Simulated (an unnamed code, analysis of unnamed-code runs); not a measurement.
## V_K centre in CaF2: hyperfine coupling, PBE

Aim: the hyperfine coupling of the V_K centre in CaF2, to be set beside the measurement. Set-up: PBE, 96-site cell, PBE lattice, 520 eV, k: the single point 1/4 1/4 1/4 then 2x2x2 shifted 0.5 0.5 0.5. The model is a cell of 96 host atoms. The isotropic coupling follows from the spin density at the nucleus, the nuclear g-factor and the total spin. This set-up takes another basis size than the usual one.

Measured beforehand: 19F of the F2- molecule, contact part, printed as 267 G: 748.3 MHz, by EPR (spin resonance) (quoted in “Geometry and charge distribution of H centres in the fluorite structure”, 1981, S Parker, K S Song, C R A Catlow and A M Stoneham, quoting earlier work (1974)). The runs below try to reproduce this.

Main program and level: unnamed code; plane-wave PAW DFT, PBE; relaxation of all atoms of a defect supercell.

### 1. Starting point

The cell holds 96 atoms: 32 Ca and 64 F. Its edges and angles: a = 11.021 Å, b = 11.021 Å, c = 11.021 Å, α = 90.0°, β = 90.0°, γ = 90.0°. It derives from CaF2 (space group Fm-3m). Nearest the centre at fractional (0.250, 0.375, 0.375): F6 at 0.99 Å, F12 at 0.99 Å, Ca16 at 1.95 Å, Ca27 at 1.95 Å, F9 at 3.08 Å, F10 at 3.08 Å, F8 at 3.08 Å, F7 at 3.08 Å. The cell carries charge +1.

The host's primitive cell comes from a first run (plane-wave PAW DFT, PBE; relaxation of the host's cell and atoms): vectors of 3.897, 3.897 and 3.897 Å. That is 13.95 Å³ an atom, 2.7 % over the diffraction cell's volume. The supercell is built on it.

### 2. Relaxation, charge +1

Every later number rests on the structure around the defect, so the atoms are relaxed at the host's lattice first.

relax/input.yaml reads:

```yaml
relax:
  f_tol: 0.02
  max_steps: 80
  escape_saddle: false
crystal:
  lattice:
    - [11.0214041, 0.0, 0.0]
    - [0.0, 11.0214041, 0.0]
    - [0.0, 0.0, 11.0214041]
  atoms:
    - { symbol: Ca, position: [0.0, 0.0, 0.0] }
    - { symbol: Ca, position: [0.0, 0.25, 0.25] }
    - { symbol: Ca, position: [0.25, 0.0, 0.25] }
    - { symbol: Ca, position: [0.25, 0.25, 0.0] }
    - { symbol: F, position: [0.125, 0.125, 0.125] }
    - { symbol: F, position: [0.160431057, 0.375, 0.375] }
    - { symbol: F, position: [0.375, 0.125, 0.375] }
    - { symbol: F, position: [0.375, 0.375, 0.125] }
    - { symbol: F, position: [0.125, 0.125, 0.375] }
    - { symbol: F, position: [0.125, 0.375, 0.125] }
    - { symbol: F, position: [0.375, 0.125, 0.125] }
    - { symbol: F, position: [0.339568943, 0.375, 0.375] }
[... 1 atom line left out ...]
    - { symbol: Ca, position: [0.0, 0.25, 0.75] }
[... 1 atom line left out ...]
    - { symbol: Ca, position: [0.25, 0.25, 0.5] }
    - { symbol: F, position: [0.125, 0.125, 0.625] }
[... 2 atom lines left out ...]
    - { symbol: F, position: [0.375, 0.375, 0.625] }
[... 1 atom line left out ...]
    - { symbol: F, position: [0.125, 0.375, 0.625] }
    - { symbol: F, position: [0.375, 0.125, 0.625] }
[... 1 atom line left out ...]
    - { symbol: Ca, position: [0.0, 0.5, 0.0] }
    - { symbol: Ca, position: [0.0, 0.75, 0.25] }
    - { symbol: Ca, position: [0.25, 0.5, 0.25] }
[... 1 atom line left out ...]
    - { symbol: F, position: [0.125, 0.625, 0.125] }
[... 1 atom line left out ...]
    - { symbol: F, position: [0.375, 0.625, 0.375] }
[... 1 atom line left out ...]
    - { symbol: F, position: [0.125, 0.625, 0.375] }
[... 1 atom line left out ...]
    - { symbol: F, position: [0.375, 0.625, 0.125] }
[... 1 atom line left out ...]
    - { symbol: Ca, position: [0.0, 0.5, 0.5] }
[... 1 atom line left out ...]
    - { symbol: Ca, position: [0.25, 0.5, 0.75] }
    - { symbol: Ca, position: [0.25, 0.75, 0.5] }
    - { symbol: F, position: [0.125, 0.625, 0.625] }
[... 5 atom lines left out ...]
    - { symbol: F, position: [0.375, 0.625, 0.625] }
[... 2 atom lines left out ...]
    - { symbol: Ca, position: [0.5, 0.25, 0.25] }
[... 3 atom lines left out ...]
    - { symbol: F, position: [0.625, 0.375, 0.375] }
    - { symbol: F, position: [0.875, 0.125, 0.375] }
    - { symbol: F, position: [0.875, 0.375, 0.125] }
    - { symbol: F, position: [0.625, 0.125, 0.375] }
    - { symbol: F, position: [0.625, 0.375, 0.125] }
[... 1 atom line left out ...]
    - { symbol: F, position: [0.875, 0.375, 0.375] }
    - { symbol: Ca, position: [0.5, 0.0, 0.5] }
    - { symbol: Ca, position: [0.5, 0.25, 0.75] }
[... 5 atom lines left out ...]
    - { symbol: F, position: [0.875, 0.375, 0.625] }
[... 1 atom line left out ...]
    - { symbol: F, position: [0.625, 0.375, 0.625] }
[... 2 atom lines left out ...]
    - { symbol: Ca, position: [0.5, 0.5, 0.0] }
    - { symbol: Ca, position: [0.5, 0.75, 0.25] }
[... 4 atom lines left out ...]
    - { symbol: F, position: [0.875, 0.625, 0.375] }
[... 1 atom line left out ...]
    - { symbol: F, position: [0.625, 0.625, 0.375] }
[... 3 atom lines left out ...]
    - { symbol: Ca, position: [0.5, 0.5, 0.5] }
[... 10 atom lines left out ...]
    - { symbol: F, position: [0.875, 0.875, 0.875] }
total_charge: 1
basis:
  ecutwfc: 520
  xc_grid: 2
hamiltonian:
  xc: pbe
kpoints:
  mp_grid: { grid: [1, 1, 1], shift: [0.25, 0.25, 0.25] }
magnetization:
  spin_polarized: true
  initial_magnetization: 1
  spin_locking: { lock_magnetization: hard }
scf:
  occupations: { method: fermi_dirac, width: 0.01 }
  max_iter: 120
output:
  forces: true
checkpoint:
  write: "../relax.run"
  compress: false
  write_wavefunctions: true
  write_every: 100000
```

Launch:

```console
$ dft run input.yaml --threads 2 --pin off --max-ram 4710MiB --backend cpu --events-out ev --progress --plain --runs-dir out
```

Numbers of over 12 decimals in the logs are rounded to 6 here.

Log:

```text
[... repeated set-up lines and file paths are left out, and long positions are rounded to six places ...]
Engine: dft, x86_64-unknown-linux-gnu
Pseudopotentials: kind: paw
Pseudopotential: Ca, paw, valence charge 10, recommended cutoff 420 eV (normal), Ca.paw
Pseudopotential: F, paw, valence charge 7, recommended cutoff 420 eV (normal), F.paw
Functional definition: PBE
  parameter kappa = 0.804
  parameter beta = 0.066725
  exchange = pbe_x(kappa = kappa, mu = beta*pi^2/3)
  correlation = pbe_c(beta = beta)
Crystal: 96 atoms, lattice volume = 1338.785 Å³
Basis set: ecut = 520 eV, 36041 PW (Γ), exchange–correlation on 180×180×180 points (8 copies of the dense FFT grid, shifted against one another)
Bands: 480, of which v1, the nominal top of the filled ones, is band 384 counted from 1 (383 counted from 0)
Symmetry: 4 space group operations
k-points: 1
Non-local potential: Ca, projectors of the file, l = 0: 3, l = 1: 2, l = 2: 2
Non-local potential: F, projectors of the file, l = 0: 2, l = 1: 2, l = 2: 1
PAW form: soft (Blöchl's): semilocal exchange-correlation on the pseudo side does not see the compensation charge
PAW one-centre angular grid: Ca, 110 points (default); XC on 64 Gauss nodes
PAW one-centre angular grid: F, 110 points (default); XC on 64 Gauss nodes
Initial density: superposition of atomic densities (chi_scale 0.1, normalization cell, long waves kept (reshape's long-wave potential 0.07 eV rms))
Starting moments: Σ|m| = 1 μB on 96 of 96 sites
Initial wavefunctions: pseudopotential atomic-orbital guess
Functional: x = pbe(κ = 0.804, μ = 0.219515), c = pbe(β = 0.066725)
iter 1 solved again at ethr=4.19e-2 eV; its pass at ethr=1.00e-1 eV (dr2=3.22e2 eV) is discarded
SCF iter   1: F=—  HF=-110173.263012 eV  |F-HF|=—  |Δ(HF+E_count)|=         —  Δρ=7.93e-2 (↑7.67e-2 ↓7.93e-2)  dr2=3.24e2  dr2_m=7.71e-1  M=1.000 μB ∫|m|=1.100 μB  β_m=0.30  ethr=4.19e-2  ⟨swp⟩=2.0  Hψ=5508  notcnv=0
preconditioner: auto → Resta (q_TF=auto, 2.486 Å⁻¹)  ε∞=4.0  [insulator: Δε(μ)=0.849 eV  Ē_g=15.499 eV  σ=0.010 eV  W_gap=1.00  n_scr=364 (ndim 8)  ℏωp=26.9 eV  f_vac=0.000  D(μ)=0.00/eV (n_scr^D=0)  ε∞_Penn≈4.0]
spin=Collinear: Resta preconditioning applied to the charge; magnetization (m = ρ↑ − ρ↓) channel mixes plain (no charge-response kernel on spin).
SCF iter   2: F=—  HF=-110090.041717 eV  |F-HF|=—  |Δ(HF+E_count)|=    8.32e1  Δρ=3.52e-2 (↑3.37e-2 ↓3.52e-2)  dr2=9.06e1  dr2_m=3.64e-1  M=1.000 μB ∫|m|=1.214 μB  β_m=0.43  ethr=4.19e-2  ⟨swp⟩=4.0  Hψ=1977  notcnv=0
SCF iter   3: F=—  HF=-110079.461572 eV  |F-HF|=—  |Δ(HF+E_count)|=    1.06e1  Δρ=2.13e-2 (↑1.86e-2 ↓2.13e-2)  dr2=1.78e1  dr2_m=3.57e-1  M=1.000 μB ∫|m|=1.141 μB  β_m=0.71  ethr=1.18e-2  ⟨swp⟩=6.0  Hψ=3241  notcnv=0
SCF iter   4: F=—  HF=-110078.670404 eV  |F-HF|=—  |Δ(HF+E_count)|=   7.91e-1  Δρ=2.50e-2 (↑9.52e-3 ↓2.50e-2)  dr2=1.33e1  dr2_m=1.38e0  M=1.000 μB ∫|m|=1.219 μB  β_m=0.62  ethr=2.32e-3  ⟨swp⟩=14.0  Hψ=3358  notcnv=0  defer=8
SCF iter   5: F=—  HF=-110076.598529 eV  |F-HF|=—  |Δ(HF+E_count)|=    2.07e0  Δρ=1.02e-2 (↑8.61e-3 ↓1.02e-2)  dr2=4.03e0  dr2_m=4.86e-2  M=1.000 μB ∫|m|=1.097 μB  β_m=0.55  ethr=1.74e-3  ⟨swp⟩=7.0  Hψ=2122  notcnv=0
SCF iter   6: F=—  HF=-110076.437484 eV  |F-HF|=—  |Δ(HF+E_count)|=   1.61e-1  Δρ=1.55e-2 (↑3.51e-3 ↓1.55e-2)  dr2=4.14e0  dr2_m=7.35e-1  M=1.000 μB ∫|m|=1.169 μB  β_m=0.55  ethr=5.26e-4  ⟨swp⟩=6.5  Hψ=2534  notcnv=0
SCF iter   7: F=—  HF=-110076.078400 eV  |F-HF|=—  |Δ(HF+E_count)|=   3.59e-1  Δρ=1.04e-2 (↑1.83e-3 ↓1.04e-2)  dr2=2.06e0  dr2_m=3.31e-1  M=1.000 μB ∫|m|=1.170 μB  β_m=0.68  ethr=5.26e-4  ⟨swp⟩=9.5  Hψ=2245  notcnv=0
SCF iter   8: F=—  HF=-110076.371578 eV  |F-HF|=—  |Δ(HF+E_count)|=   2.93e-1  Δρ=1.22e-2 (↑8.26e-4 ↓1.22e-2)  dr2=2.49e0  dr2_m=4.64e-1  M=1.000 μB ∫|m|=1.167 μB  β_m=0.68  ethr=2.69e-4  ⟨swp⟩=13.0  Hψ=2753  notcnv=0  defer=1
SCF iter   9: F=—  HF=-110076.306934 eV  |F-HF|=—  |Δ(HF+E_count)|=   6.46e-2  Δρ=1.10e-2 (↑6.06e-4 ↓1.10e-2)  dr2=2.05e0  dr2_m=3.76e-1  M=1.000 μB ∫|m|=1.152 μB  β_m=0.84  ethr=2.69e-4  ⟨swp⟩=10.0  Hψ=1940  notcnv=0
SCF iter  10: F=—  HF=-110076.223851 eV  |F-HF|=—  |Δ(HF+E_count)|=   8.31e-2  Δρ=1.01e-2 (↑3.92e-4 ↓1.01e-2)  dr2=1.84e0  dr2_m=3.09e-1  M=1.000 μB ∫|m|=1.136 μB  β_m=0.74  ethr=2.68e-4  ⟨swp⟩=3.5  Hψ=1929  notcnv=0
SCF iter  11: F=—  HF=-110076.096966 eV  |F-HF|=—  |Δ(HF+E_count)|=   1.27e-1  Δρ=6.78e-3 (↑2.96e-4 ↓6.78e-3)  dr2=8.03e-1  dr2_m=1.39e-1  M=1.000 μB ∫|m|=1.093 μB  β_m=0.68  ethr=2.39e-4  ⟨swp⟩=8.0  Hψ=2008  notcnv=0
SCF iter  12: F=—  HF=-110076.150837 eV  |F-HF|=—  |Δ(HF+E_count)|=   5.39e-2  Δρ=9.80e-3 (↑2.10e-4 ↓9.80e-3)  dr2=1.67e0  dr2_m=2.94e-1  M=1.000 μB ∫|m|=1.126 μB  β_m=0.57  ethr=1.05e-4  ⟨swp⟩=8.5  Hψ=2318  notcnv=0  defer=2
SCF iter  13: F=—  HF=-110076.090014 eV  |F-HF|=—  |Δ(HF+E_count)|=   6.08e-2  Δρ=3.40e-3 (↑1.29e-4 ↓3.40e-3)  dr2=1.83e-1  dr2_m=3.66e-2  M=1.000 μB ∫|m|=1.077 μB  β_m=0.45  ethr=1.05e-4  ⟨swp⟩=3.5  Hψ=1928  notcnv=0
SCF iter  14: F=—  HF=-110076.093683 eV  |F-HF|=—  |Δ(HF+E_count)|=   3.67e-3  Δρ=4.96e-3 (↑6.89e-5 ↓4.96e-3)  dr2=4.38e-1  dr2_m=7.59e-2  M=1.000 μB ∫|m|=1.085 μB  β_m=0.39  ethr=2.38e-5  ⟨swp⟩=4.5  Hψ=1985  notcnv=0  defer=1  recentre
SCF iter  15: F=—  HF=-110076.116105 eV  |F-HF|=—  |Δ(HF+E_count)|=   2.24e-2  Δρ=8.30e-3 (↑6.97e-5 ↓8.30e-3)  dr2=1.22e0  dr2_m=2.12e-1  M=1.000 μB ∫|m|=1.118 μB  β_m=0.36  ethr=2.38e-5  ⟨swp⟩=11.0  Hψ=2177  notcnv=0  defer=4
SCF iter  16: F=—  HF=-110076.092633 eV  |F-HF|=—  |Δ(HF+E_count)|=   2.35e-2  Δρ=4.31e-3 (↑4.77e-5 ↓4.31e-3)  dr2=3.28e-1  dr2_m=5.74e-2  M=1.000 μB ∫|m|=1.081 μB  β_m=0.26  ethr=2.38e-5  ⟨swp⟩=5.0  Hψ=1983  notcnv=0  defer=1
SCF iter  17: F=—  HF=-110076.091465 eV  |F-HF|=—  |Δ(HF+E_count)|=   1.17e-3  Δρ=3.73e-3 (↑2.62e-5 ↓3.73e-3)  dr2=2.43e-1  dr2_m=4.30e-2  M=1.000 μB ∫|m|=1.078 μB  β_m=0.15  ethr=2.38e-5  ⟨swp⟩=3.0  Hψ=1922  notcnv=0  defer=1
SCF iter  18: F=—  HF=-110076.089520 eV  |F-HF|=—  |Δ(HF+E_count)|=   1.95e-3  Δρ=1.26e-3 (↑2.04e-5 ↓1.26e-3)  dr2=2.70e-2  dr2_m=4.85e-3  M=1.000 μB ∫|m|=1.074 μB  β_m=0.09  ethr=2.38e-5  ⟨swp⟩=3.0  Hψ=1921  notcnv=0  defer=1
iter 19 solved again at ethr=9.28e-8 eV; its pass at ethr=3.53e-6 eV (dr2=7.12e-4 eV) is discarded
SCF iter  19: F=—  HF=-110076.089294 eV  |F-HF|=—  |Δ(HF+E_count)|=   2.26e-4  Δρ=1.84e-4 (↑2.07e-5 ↓1.84e-4)  dr2=7.19e-4  dr2_m=1.05e-4  M=1.000 μB ∫|m|=1.073 μB  β_m=0.54  ethr=9.28e-8  ⟨swp⟩=5.5  Hψ=4353  notcnv=0  defer=82
[...]
SCF iter  24: F=—  HF=-110076.089269 eV  |F-HF|=—  |Δ(HF+E_count)|=   2.98e-7  Δρ=5.85e-6 (↑1.75e-6 ↓5.85e-6)  dr2=7.26e-7  dr2_m=1.09e-7  M=1.000 μB ∫|m|=1.073 μB  β_m=0.57  ethr=7.66e-11  ⟨swp⟩=7.0  Hψ=2668  notcnv=0  defer=4
SCF iter  25: F=—  HF=-110076.089269 eV  |F-HF|=—  |Δ(HF+E_count)|=   4.37e-9  Δρ=1.16e-5 (↑6.25e-7 ↓1.16e-5)  dr2=2.23e-6  dr2_m=4.19e-7  M=1.000 μB ∫|m|=1.073 μB  β_m=0.56  ethr=7.66e-11  ⟨swp⟩=3.0  Hψ=1750  notcnv=0  defer=3  recentre
SCF iter  26: F=-110076.089268 eV  HF=-110076.089269 eV  |F-HF|=1.33e-7  |Δ(HF+E_count)|=   1.01e-8  Δρ=2.90e-6 (↑2.17e-7 ↓2.90e-6)  dr2=1.52e-7  dr2_m=2.39e-8  M=1.000 μB ∫|m|=1.074 μB  ethr=7.66e-11  ⟨swp⟩=3.0  Hψ=1734  notcnv=0  defer=3
SCF 1 converged in 26 iterations: F = -110076.089268 eV  dr2 = 1.52e-7
  greatest PAW one-centre occupation: 0.995 electrons in one spin orbital (limit 2), on the Ca atom at site 26 (counted from 0), in its partial waves of l = 0
relax step   1: F+E_penalty+E_count = -110076.08926837 eV  Δ(F+E_penalty+E_count) = +0.000e0 eV  max|allowed force component| = 3.270e0 eV/Å  Δτ_max = 0.0000 Å  (26 SCF iters, dr2 threshold 1.00e-5 eV, accepted)
[... the SCF cycles and remarks between the steps are left out from here to the last step ...]
relax step   2: F+E_penalty+E_count = -110076.78877693 eV  Δ(F+E_penalty+E_count) = -6.995e-1 eV  max|allowed force component| = 9.917e-1 eV/Å  Δτ_max = 0.1252 Å  (14 SCF iters, dr2 threshold 1.00e-4 eV, accepted)
relax step   3: F+E_penalty+E_count = -110077.15231339 eV  Δ(F+E_penalty+E_count) = -3.635e-1 eV  max|allowed force component| = 3.224e-1 eV/Å  Δτ_max = 0.2000 Å  (12 SCF iters, dr2 threshold 6.15e-5 eV, accepted)
relax step   4: F+E_penalty+E_count = -110077.19429804 eV  Δ(F+E_penalty+E_count) = -4.198e-2 eV  max|allowed force component| = 5.187e-3 eV/Å  Δτ_max = 0.0640 Å  (8 SCF iters, dr2 threshold 9.56e-6 eV, accepted)
iter 1 solved again at ethr=1.03e-9 eV; its pass at ethr=1.00e-1 eV (dr2=7.92e-6 eV) is discarded
SCF iter   1: F=—  HF=-110077.194300 eV  |F-HF|=—  |Δ(HF+E_count)|=         —  Δρ=1.69e-5 (↑1.10e-5 ↓1.69e-5)  dr2=7.94e-6  dr2_m=3.77e-7  M=1.000 μB ∫|m|=1.074 μB  β_m=0.30  ethr=1.03e-9  ⟨swp⟩=6.5  Hψ=2720  notcnv=0  defer=1
SCF iter   2: F=—  HF=-110077.194300 eV  |F-HF|=—  |Δ(HF+E_count)|=   2.62e-8  Δρ=8.73e-6 (↑7.01e-6 ↓8.73e-6)  dr2=2.59e-6  dr2_m=1.35e-7  M=1.000 μB ∫|m|=1.074 μB  β_m=0.39  ethr=1.03e-9  ⟨swp⟩=2.5  Hψ=1730  notcnv=0
SCF iter   3: F=—  HF=-110077.194301 eV  |F-HF|=—  |Δ(HF+E_count)|=   8.27e-7  Δρ=5.92e-6 (↑4.81e-6 ↓5.92e-6)  dr2=1.41e-6  dr2_m=6.02e-8  M=1.000 μB ∫|m|=1.074 μB  β_m=0.52  ethr=3.38e-10  ⟨swp⟩=3.5  Hψ=1991  notcnv=0
SCF iter   4: F=—  HF=-110077.194302 eV  |F-HF|=—  |Δ(HF+E_count)|=   6.28e-7  Δρ=4.98e-6 (↑2.55e-6 ↓4.98e-6)  dr2=7.11e-7  dr2_m=4.45e-8  M=1.000 μB ∫|m|=1.074 μB  β_m=0.51  ethr=1.84e-10  ⟨swp⟩=3.0  Hψ=1834  notcnv=0
iter 5 solved again at ethr=6.50e-12 eV; its pass at ethr=9.27e-11 eV (dr2=4.99e-8 eV) is discarded
SCF iter   5: F=-110077.194302 eV  HF=-110077.194302 eV  |F-HF|=2.01e-8  |Δ(HF+E_count)|=   2.24e-7  Δρ=1.38e-6 (↑8.06e-7 ↓1.38e-6)  dr2=5.02e-8  dr2_m=2.16e-9  M=1.000 μB ∫|m|=1.074 μB  ethr=7.18e-12 (applied; sched 6.50e-12)  ⟨swp⟩=3.5  Hψ=3840  notcnv=0
SCF 5 converged in 5 iterations: F = -110077.194302 eV  dr2 = 5.02e-8
  Residual-converged pass: ⟨swp⟩=2.0  Hψ=1714  notcnv=0  max |occ|·‖R‖ = 3.4e-6 eV (tolerance 6.7e-6 eV)  dr2=5.01e-8  dr2_m=2.21e-9  dr2_onsite=2.69e-9  max |Δocc| = 9.5e-12
relax step   5: F+E_penalty+E_count = -110077.19430188 eV  Δ(F+E_penalty+E_count) = -3.835e-6 eV  max|allowed force component| = 5.335e-3 eV/Å  Δτ_max = 0.0000 Å  (5 SCF iters, accepted)
NSCF: frozen V_eff on 1 k-points
the band table was solved once a step of the walk had ended and its energy, with any forces and stress, was formed, with the checks that follow a solve (3513 applications of the Hamiltonian). They found nothing against the state; [...]
SCF converged after 5 iterations
Magnetization: 1.0000 μB (384.0000 up, 383.0000 down)
Absolute magnetization: 1.0742 μB (∫|ρ↑−ρ↓|, with the PAW one-centre terms)
Spin contamination: 0.0001 ħ² per cell (⟨S²⟩ above its minimum at these occupations)
Per-site moments (μB) at R_I (Å): [(-0.000356487, 0.984034), (-0.000357822, 0.983769), (-0.000355151, 0.983980), [... 93 left out ...]
Free energy (F): -110077.194302 eV
Harris-Foulkes:  -110077.194302 eV  (|F-HF|=2.01e-8)
Internal energy: -110077.174781 eV  (E = F + TS)
E sigma→0 (E₀):  -110077.184541 eV
Entropy (-TS):   -0.019521 eV (-0.203 meV/atom)
Fermi energy:    2.941376 (↑ 6.771145, ↓ 2.941376) eV
--- Per-component energies (eV) ---
  E_band       = -6191.696960
  E_kinetic    = 22147.083777
  E_local      = -57906.750803  (includes V_loc(G=0)·N_el)
  E_nonlocal   = 6730.959506
  E_hartree    = 20609.098677
  E_xc         = -9548.224092
  E_vxc        = -12086.904711  (∫ρ·V_xc dr)
  E_paw        = -40302.840070  (= ΣΔE_a)
  E_vpaw       = -6294.330742  (= ΣTr[D̂ρ^β])
  E_aug_tail   = 0.049456  (compensation charges beyond the density's cutoff)
  E_ewald      = -51806.551229
  E_smearing   = -0.019521  (= −TS)
  E_closure    = -0.000000  (closes the sum)
  E_deformation_potential = 14.675758  (in the stress; not in F)
  Σ components = -110077.194302   (vs F -110077.194302, Δ=0.00e0)
--- Forces (eV/Å), atoms counted from 1 ---
  atom   1  Ca     0.00086189    -0.00018968    -0.00018968
  atom   2  Ca    -0.00247609     0.00137178     0.00137178
  [... 3 atoms left out ...]
  atom   6  F     -0.00533545     0.00093023     0.00093023
  [... 2 atoms left out ...]
  atom   9  F     -0.00235268    -0.00264835     0.00097513
  atom  10  F     -0.00235268     0.00097513    -0.00264835
  [... 1 atom left out ...]
  atom  12  F      0.00533545    -0.00093023    -0.00093023
  [... 3 atoms left out ...]
  atom  16  Ca     0.00000000     0.00000606    -0.00000606
  [... 3 atoms left out ...]
  atom  20  F      0.00235268    -0.00097513     0.00264835
  [... 1 atom left out ...]
  atom  22  F     -0.00219528    -0.00019903     0.00126976
  [... 4 atoms left out ...]
  atom  27  Ca     0.00000000    -0.00000606     0.00000606
  [... 3 atoms left out ...]
  atom  31  F      0.00235268     0.00264835    -0.00097513
  [... 1 atom left out ...]
  atom  33  F     -0.00219528     0.00126976    -0.00019903
  [... 63 atoms left out ...]
  max |Σ_I F_I| component: 6.02e-18 eV/Å
--- Band table (eV) ---
  k-point 0 ↑: bands = ["-33.0677", "-33.0583", "-33.0581", "-33.0581", [... 472 left out ...] "12.9166", "12.9931", "12.9932", "12.9934"]
  k-point 0 ↓: bands = ["-33.0681", "-33.0588", "-33.0586", "-33.0586", [... 472 left out ...] "12.9162", "12.9955", "12.9956", "12.9958"]
--- Relaxed structure (5 steps of the walk, 5 accepted, 0 SCFs on fresh bases) ---
  F+E_penalty+E_count = -110077.19430188 eV   max|allowed force component| = 5.335e-3 eV/Å
  atoms:
    - { symbol: Ca, position: [4.372178116967853e-6, -1.1394721310171402e-5, -1.1394721310171638e-5] }
    - { symbol: Ca, position: [8.05130507146396e-5, 0.249986, 0.249986] }
    [... 3 atoms left out ...]
    - { symbol: F, position: [0.125117, 0.375006, 0.375006] }
    [... 2 atoms left out ...]
    - { symbol: F, position: [0.125040, 0.125042, 0.374985] }
    - { symbol: F, position: [0.125040, 0.374985, 0.125042] }
    [... 1 atom left out ...]
    - { symbol: F, position: [0.374883, 0.374994, 0.374994] }
    [... 3 atoms left out ...]
    - { symbol: Ca, position: [0.25, 0.250003, 0.499997] }
    [... 3 atoms left out ...]
    - { symbol: F, position: [0.374960, 0.375015, 0.624958] }
    [... 1 atom left out ...]
    - { symbol: F, position: [0.125039, 0.374968, 0.624973] }
    [... 4 atoms left out ...]
    - { symbol: Ca, position: [0.25, 0.499997, 0.250003] }
    [... 3 atoms left out ...]
    - { symbol: F, position: [0.374960, 0.624958, 0.375015] }
    [... 1 atom left out ...]
    - { symbol: F, position: [0.125039, 0.624973, 0.374968] }
    [... 63 atoms left out ...]
```

The job ended after 14 min (2 threads of Intel Xeon Platinum 8375C at 2.90GHz (Ice Lake), shared host; peak memory 4.5 GiB; 27 min of CPU time).

(Part 1 of 2 ends here.)

[Logs are printed without paths, hosts, clocks, repeated set-up lines and the standing remarks that a program may print on its own settings, such as how far it seeks lower states.]

[Hosts, paths, dates, database ids (printed as entryN), source tags and the programs' standing remarks are cut or masked in the printed files.]

[For some hosts the program warned that the k-mesh of the response run may be too coarse for force constants and the static dielectric constant; such warnings are not shown here.]
